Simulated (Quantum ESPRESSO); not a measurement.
# TlCl: valence-band photoemission, part 14 of 20

Aim: the valence spectrum of TlCl from He I to hard X-rays, and which orbitals make each feature.

Quantum ESPRESSO 7.5; DFT, PBE, plane waves, ultrasoft GBRV pseudopotentials, scalar-relativistic (the session's first sound run).

So far. Step 13 (With PBEsol: bands): At this level the gap is 1.94 eV on the path. Step 14 (A coarser DOS mesh: self-consistent run): The run ends at a pressure of 0.49 GPa.

The database entry behind the starting cell differs from later determinations by our own check (0.1 to 0.3 % short, probably kX units), so it need not match the best structure at ambient conditions.

**15. A coarser DOS mesh: levels for the DOS**

The levels for the density of states are solved on the fixed potential, without another SCF cycle.

nscf.in reads:

```
&control
  calculation = 'nscf'
  prefix = 'pes'
  outdir = './tmp'
  pseudo_dir = './pp'
  verbosity = 'high'
/
&system
  ibrav = 0
  nat = 2
  ntyp = 2
  ecutwfc = 40.0
  ecutrho = 200.0
  occupations = 'smearing'
  nbnd = 18
  smearing = 'fd'
  degauss = 0.00147
/
&electrons
  conv_thr = 1.2e-08
  mixing_beta = 0.5
  electron_maxstep = 120
  diago_full_acc = .true.
/
ATOMIC_SPECIES
Tl 204.3800 tl_pbe_v1.2.uspp.F.UPF
Cl 35.4500 cl_pbe_v1.4.uspp.F.UPF
CELL_PARAMETERS angstrom
 3.834000000 0.000000000 0.000000000
 0.000000000 3.834000000 0.000000000
 0.000000000 0.000000000 3.834000000
ATOMIC_POSITIONS crystal
Tl 0.000000000 0.000000000 0.000000000
Cl 0.500000000 0.500000000 0.500000000
K_POINTS automatic
6 6 6 0 0 0
```

On the command line:

```console
> OMP_NUM_THREADS=1 mpirun -n 4 pw.x -nk 4 -in nscf.in > nscf.out
```

Output:

```text
[banner, memory and clock lines left out]
Program PWSCF v.7.5 starts

          URL

     Atomic positions and unit cell read from directory:
     ./tmp/pes.save/

     Message from routine setup:
     using ibrav=0 with symmetry is DISCOURAGED, use correct ibrav instead

     G-vector sticks info

     bravais-lattice index     =            0
     lattice parameter (alat)  =       7.2452  a.u.
     unit-cell volume          =     380.3233 (a.u.)^3
     number of atoms/cell      =            2
     number of atomic types    =            2
     number of electrons       =        20.00
     number of Kohn-Sham states=           18
     kinetic-energy cutoff     =      40.0000  Ry
     charge density cutoff     =     200.0000  Ry
     Exchange-correlation=  SLA  PW   PBX  PBC
                           (   1   4   3   4   0   0   0)

     celldm(1)=   7.245210  celldm(2)=   0.000000  celldm(3)=   0.000000
     celldm(4)=   0.000000  celldm(5)=   0.000000  celldm(6)=   0.000000

     crystal axes: (cart. coord. in units of alat)
               a(1) = (   1.000000   0.000000   0.000000 )
               a(2) = (   0.000000   1.000000   0.000000 )
               a(3) = (   0.000000   0.000000   1.000000 )

     reciprocal axes: (cart. coord. in units 2 pi/alat)
               b(1) = (  1.000000  0.000000  0.000000 )
               b(2) = (  0.000000  1.000000  0.000000 )
               b(3) = (  0.000000  0.000000  1.000000 )

     PseudoPot. # 1 for Tl read from file:
     ./pp/tl_pbe_v1.2.uspp.F.UPF
     Pseudo is Ultrasoft + core correction, Zval = 13.0
     Generated by new atomic code, or converted to UPF format
     Using radial grid of  899 points,  6 beta functions with:
                l(1) =   0
                l(2) =   0
                l(3) =   1
                l(4) =   1
                l(5) =   2
                l(6) =   2
     Q(r) pseudized with  6 coefficients,  rinner =    1.100   1.100   1.100
                                                       1.100   1.100

     PseudoPot. # 2 for Cl read from file:
     ./pp/cl_pbe_v1.4.uspp.F.UPF
     Pseudo is Ultrasoft + core correction, Zval =  7.0
     Generated by new atomic code, or converted to UPF format
     Using radial grid of  909 points,  6 beta functions with:
                l(1) =   0
                l(2) =   0
                l(3) =   1
                l(4) =   1
                l(5) =   2
                l(6) =   2
     Q(r) pseudized with  8 coefficients,  rinner =    1.300   1.300   1.300
                                                       1.300   1.300

     atomic species   valence    mass     pseudopotential
     Tl               13.00   204.38000     Tl( 1.00)
     Cl                7.00    35.45000     Cl( 1.00)

     48 Sym. Ops., with inversion, found

                                    s                        frac. trans.

      isym =  1     identity

 cryst.   s( 1) = (     1          0          0      )
                  (     0          1          0      )
                  (     0          0          1      )

 cart.    s( 1) = (  1.0000000  0.0000000  0.0000000 )
                  (  0.0000000  1.0000000  0.0000000 )
                  (  0.0000000  0.0000000  1.0000000 )

      isym =  2     180 deg rotation - cart. axis [0,0,1]

 cryst.   s( 2) = (    -1          0          0      )
                  (     0         -1          0      )
                  (     0          0          1      )

 cart.    s( 2) = ( -1.0000000  0.0000000  0.0000000 )
                  (  0.0000000 -1.0000000  0.0000000 )
                  (  0.0000000  0.0000000  1.0000000 )

      isym =  3     180 deg rotation - cart. axis [0,1,0]

 cryst.   s( 3) = (    -1          0          0      )
                  (     0          1          0      )
                  (     0          0         -1      )

 cart.    s( 3) = ( -1.0000000  0.0000000  0.0000000 )
                  (  0.0000000  1.0000000  0.0000000 )
                  (  0.0000000  0.0000000 -1.0000000 )

      isym =  4     180 deg rotation - cart. axis [1,0,0]

 cryst.   s( 4) = (     1          0          0      )
                  (     0         -1          0      )
                  (     0          0         -1      )

 cart.    s( 4) = (  1.0000000  0.0000000  0.0000000 )
                  (  0.0000000 -1.0000000  0.0000000 )
                  (  0.0000000  0.0000000 -1.0000000 )

      isym =  5     180 deg rotation - cart. axis [1,1,0]

 cryst.   s( 5) = (     0          1          0      )
[...]
cart.    s( 5) = (  0.0000000  1.0000000  0.0000000 )
[...]
isym =  6     180 deg rotation - cart. axis [1,-1,0]

 cryst.   s( 6) = (     0         -1          0      )
[...]
cart.    s( 6) = (  0.0000000 -1.0000000  0.0000000 )
[...]
isym =  7      90 deg rotation - cart. axis [0,0,-1]

 cryst.   s( 7) = (     0         -1          0      )
[...]
cart.    s( 7) = (  0.0000000  1.0000000  0.0000000 )
[...]
isym =  8      90 deg rotation - cart. axis [0,0,1]

 cryst.   s( 8) = (     0          1          0      )
[...]
cart.    s( 8) = (  0.0000000 -1.0000000  0.0000000 )
[...]
isym =  9     180 deg rotation - cart. axis [1,0,1]

 cryst.   s( 9) = (     0          0          1      )
[...]
cart.    s( 9) = (  0.0000000  0.0000000  1.0000000 )
[...]
isym = 10     180 deg rotation - cart. axis [-1,0,1]

 cryst.   s(10) = (     0          0         -1      )
[...]
cart.    s(10) = (  0.0000000  0.0000000 -1.0000000 )
[...]
isym = 11      90 deg rotation - cart. axis [0,1,0]

 cryst.   s(11) = (     0          0         -1      )
[...]
cart.    s(11) = (  0.0000000  0.0000000  1.0000000 )
[...]
isym = 12      90 deg rotation - cart. axis [0,-1,0]

 cryst.   s(12) = (     0          0          1      )
[...]
cart.    s(12) = (  0.0000000  0.0000000 -1.0000000 )
[...]
isym = 13     180 deg rotation - cart. axis [0,1,1]

 cryst.   s(13) = (    -1          0          0      )
[...]
cart.    s(13) = ( -1.0000000  0.0000000  0.0000000 )
[...]
isym = 14     180 deg rotation - cart. axis [0,1,-1]

 cryst.   s(14) = (    -1          0          0      )
[...]
cart.    s(14) = ( -1.0000000  0.0000000  0.0000000 )
[...]
isym = 15      90 deg rotation - cart. axis [-1,0,0]

[...]
k(    7) = (   0.0000000   0.1666667  -0.5000000), wk =   0.1111111
        k(    8) = (   0.0000000   0.3333333   0.3333333), wk =   0.1111111
        k(    9) = (   0.0000000   0.3333333  -0.5000000), wk =   0.1111111
        k(   10) = (   0.0000000  -0.5000000  -0.5000000), wk =   0.0277778
        k(   11) = (   0.1666667   0.1666667   0.1666667), wk =   0.0740741
        k(   12) = (   0.1666667   0.1666667   0.3333333), wk =   0.2222222
        k(   13) = (   0.1666667   0.1666667  -0.5000000), wk =   0.1111111
        k(   14) = (   0.1666667   0.3333333   0.3333333), wk =   0.2222222
        k(   15) = (   0.1666667   0.3333333  -0.5000000), wk =   0.2222222
        k(   16) = (   0.1666667  -0.5000000  -0.5000000), wk =   0.0555556
[...]
cryst. coord.
[...]
k(   13) = (   0.1666667   0.1666667  -0.5000000), wk =   0.1111111
        k(   14) = (   0.1666667   0.3333333   0.3333333), wk =   0.2222222
        k(   15) = (   0.1666667   0.3333333  -0.5000000), wk =   0.2222222
        k(   16) = (   0.1666667  -0.5000000  -0.5000000), wk =   0.0555556
        k(   17) = (   0.3333333   0.3333333   0.3333333), wk =   0.0740741
        k(   18) = (   0.3333333   0.3333333  -0.5000000), wk =   0.1111111
        k(   19) = (   0.3333333  -0.5000000  -0.5000000), wk =   0.0555556
        k(   20) = (  -0.5000000  -0.5000000  -0.5000000), wk =   0.0092593

     Dense  grid:    18037 G-vectors     FFT dimensions: (  36,  36,  36)

     Smooth grid:    13037 G-vectors     FFT dimensions: (  30,  30,  30)

     Dynamical RAM for                 wfc:       0.45 MB

     Dynamical RAM for     wfc (w. buffer):       0.45 MB

     Dynamical RAM for           str. fact:       0.55 MB

     Dynamical RAM for           local pot:       0.00 MB

     Dynamical RAM for          nlocal pot:       0.89 MB

     Dynamical RAM for                qrad:       2.27 MB

     Dynamical RAM for          rho,v,vnew:       1.89 MB

     Dynamical RAM for           G-vectors:       1.13 MB

     Dynamical RAM for          h,s,v(r/c):       0.06 MB

     Dynamical RAM for          <psi|beta>:       0.01 MB

     Dynamical RAM for                 psi:       0.89 MB

     Dynamical RAM for                hpsi:       0.89 MB

     Dynamical RAM for                spsi:       0.89 MB

     Dynamical RAM for      wfcinit/wfcrot:       0.90 MB

     Dynamical RAM for           addusdens:      13.07 MB

     Check: negative core charge=   -0.000007

     The potential is recalculated from file :
     ./tmp/pes.save/charge-density

     negative rho (up, down):  6.769E-02 0.000E+00
     Starting wfcs are   13 randomized atomic wfcs +    5 random wfcs

     Band Structure Calculation
     Davidson diagonalization with overlap

     Computing kpt #:     1  of     5 on this pool

     Computing kpt #:     2  of     5 on this pool

     Computing kpt #:     3  of     5 on this pool

     Computing kpt #:     4  of     5 on this pool

     Computing kpt #:     5  of     5 on this pool

     ethr =  6.00E-11,  avg # of iterations = 60.5

     End of band structure calculation

          k = 0.0000 0.0000 0.0000 (  1647 PWs)   bands (ev):

    -8.3992  -4.5560  -4.5560  -4.3111  -4.3111  -4.3111   0.8200   3.8548
     3.8548   3.8548  13.1970  13.1970  13.1984  13.1984  13.1984  17.9023
    19.3048  19.3048

     occupation numbers
     1.0000   1.0000   1.0000   1.0000   1.0000   1.0000   1.0000   1.0000
     1.0000   1.0000   0.0000   0.0000   0.0000   0.0000   0.0000   0.0000
     0.0000   0.0000

          k = 0.0000 0.0000 0.1667 (  1631 PWs)   bands (ev):

    -8.3394  -4.5520  -4.5118  -4.3315  -4.3315  -4.3091   0.5807   3.9568
     3.9568   4.0816  11.0263  12.8784  12.8784  13.3611  14.8098  19.1894
    19.2150  19.2150

     occupation numbers
     1.0000   1.0000   1.0000   1.0000   1.0000   1.0000   1.0000   1.0000
     1.0000   1.0000   0.0000   0.0000   0.0000   0.0000   0.0000   0.0000
     0.0000   0.0000

          k = 0.0000 0.0000 0.3333 (  1630 PWs)   bands (ev):

    -8.2139  -4.5451  -4.4279  -4.3716  -4.3716  -4.3056   0.1394   4.1728
     4.1728   4.7395   8.7182  12.2459  12.2459  13.7930  17.0397  17.7420
    19.2749  19.7841

     occupation numbers
     1.0000   1.0000   1.0000   1.0000   1.0000   1.0000   1.0000   1.0000
     1.0000   1.0000   0.0000   0.0000   0.0000   0.0000   0.0000   0.0000
     0.0000   0.0000

          k = 0.0000 0.0000-0.5000 (  1622 PWs)   bands (ev):

    -8.1479  -4.5413  -4.3915  -4.3915  -4.3888  -4.3032  -0.0656   4.2877
     4.2877   5.3793   7.4624  11.9358  11.9358  14.1153  16.9341  19.2644
    19.2901  20.3992

     occupation numbers
     1.0000   1.0000   1.0000   1.0000   1.0000   1.0000   1.0000   1.0000
     1.0000   1.0000   0.0000   0.0000   0.0000   0.0000   0.0000   0.0000
     0.0000   0.0000

          k = 0.0000 0.1667 0.1667 (  1638 PWs)   bands (ev):

[...]
18.1662  20.3138

     occupation numbers
[...]
0.0000   0.0000

          k = 0.0000 0.1667 0.3333 (  1627 PWs)   bands (ev):

[...]
17.9784  19.1614

     occupation numbers
[...]
0.0000   0.0000

          k = 0.0000 0.1667-0.5000 (  1622 PWs)   bands (ev):

[...]
18.7687  18.9733

     occupation numbers
[...]
0.0000   0.0000

          k = 0.0000 0.3333 0.3333 (  1614 PWs)   bands (ev):

[...]
occupation numbers
[...]
k = 0.0000 0.3333-0.5000 (  1622 PWs)   bands (ev):

[...]
occupation numbers
[...]
k = 0.0000-0.5000-0.5000 (  1628 PWs)   bands (ev):

[...]
occupation numbers
[...]
k = 0.1667 0.1667 0.1667 (  1629 PWs)   bands (ev):

[...]
occupation numbers
[...]
k = 0.1667 0.1667 0.3333 (  1636 PWs)   bands (ev):

[...]
occupation numbers
[...]
k = 0.1667 0.1667-0.5000 (  1622 PWs)   bands (ev):

[...]
occupation numbers
[...]
k = 0.1667 0.3333 0.3333 (  1619 PWs)   bands (ev):

[...]
occupation numbers
[...]
k = 0.1667 0.3333-0.5000 (  1626 PWs)   bands (ev):

[...]
occupation numbers
[...]
k = 0.1667-0.5000-0.5000 (  1616 PWs)   bands (ev):

[...]
occupation numbers
[...]
k = 0.3333 0.3333 0.3333 (  1628 PWs)   bands (ev):

[...]
21.2488  21.4006

     occupation numbers
[...]
0.0000   0.0000

          k = 0.3333 0.3333-0.5000 (  1626 PWs)   bands (ev):

[...]
21.5799  21.8534

     occupation numbers
[...]
0.0000   0.0000

          k = 0.3333-0.5000-0.5000 (  1620 PWs)   bands (ev):

    -7.8983  -4.4629  -4.4629  -4.4500  -4.2958  -4.2418   2.7998   3.0757
     3.0757   3.5799   8.4888   8.4888   9.0403  16.6524  17.8646  17.8646
    21.7499  22.0623

     occupation numbers
     1.0000   1.0000   1.0000   1.0000   1.0000   1.0000   1.0000   1.0000
     1.0000   1.0000   0.0000   0.0000   0.0000   0.0000   0.0000   0.0000
     0.0000   0.0000

          k =-0.5000-0.5000-0.5000 (  1640 PWs)   bands (ev):

    -7.8475  -4.4931  -4.4931  -4.4931  -4.2411  -4.2411   3.2156   3.3679
     3.3679   3.3679   7.9200   7.9200   7.9200  18.2359  18.2359  18.2359
    21.8513  21.8513

     occupation numbers
     1.0000   1.0000   1.0000   1.0000   1.0000   1.0000   1.0000   1.0000
     1.0000   1.0000   0.0000   0.0000   0.0000   0.0000   0.0000   0.0000
     0.0000   0.0000

     the Fermi energy is     6.8316 ev
     (compare with:     7.0176 eV, computed in scf)

     XML data file, pseudopotentials, collected wavefunctions

                                        0.00s GPU  (     332 calls)
```

Run time: 3.6 s. Hardware: 4 MPI ranks of Arm Neoverse V1, shared host; 14 s of CPU time.

This step gave:

* Fermi energy: 6.832 eV

(Part 14 of 20 ends here.)

[Logs are printed without paths, hosts, clocks, repeated set-up lines and the standing remarks that a program may print on its own settings, such as how far it seeks lower states.]

[Hosts, paths, dates, database ids (printed as entryN), source tags and the programs' standing remarks are cut or masked in the printed files.]

[Maps of the electrostatic potential energy from the unnamed code leave out the sawtooth potential of an applied field or a dipole correction, so their vacuum need not be flat; work functions include it.]

[Peak lists hold at most the 14 tallest peaks of each spectrum; further lines can be left out.]
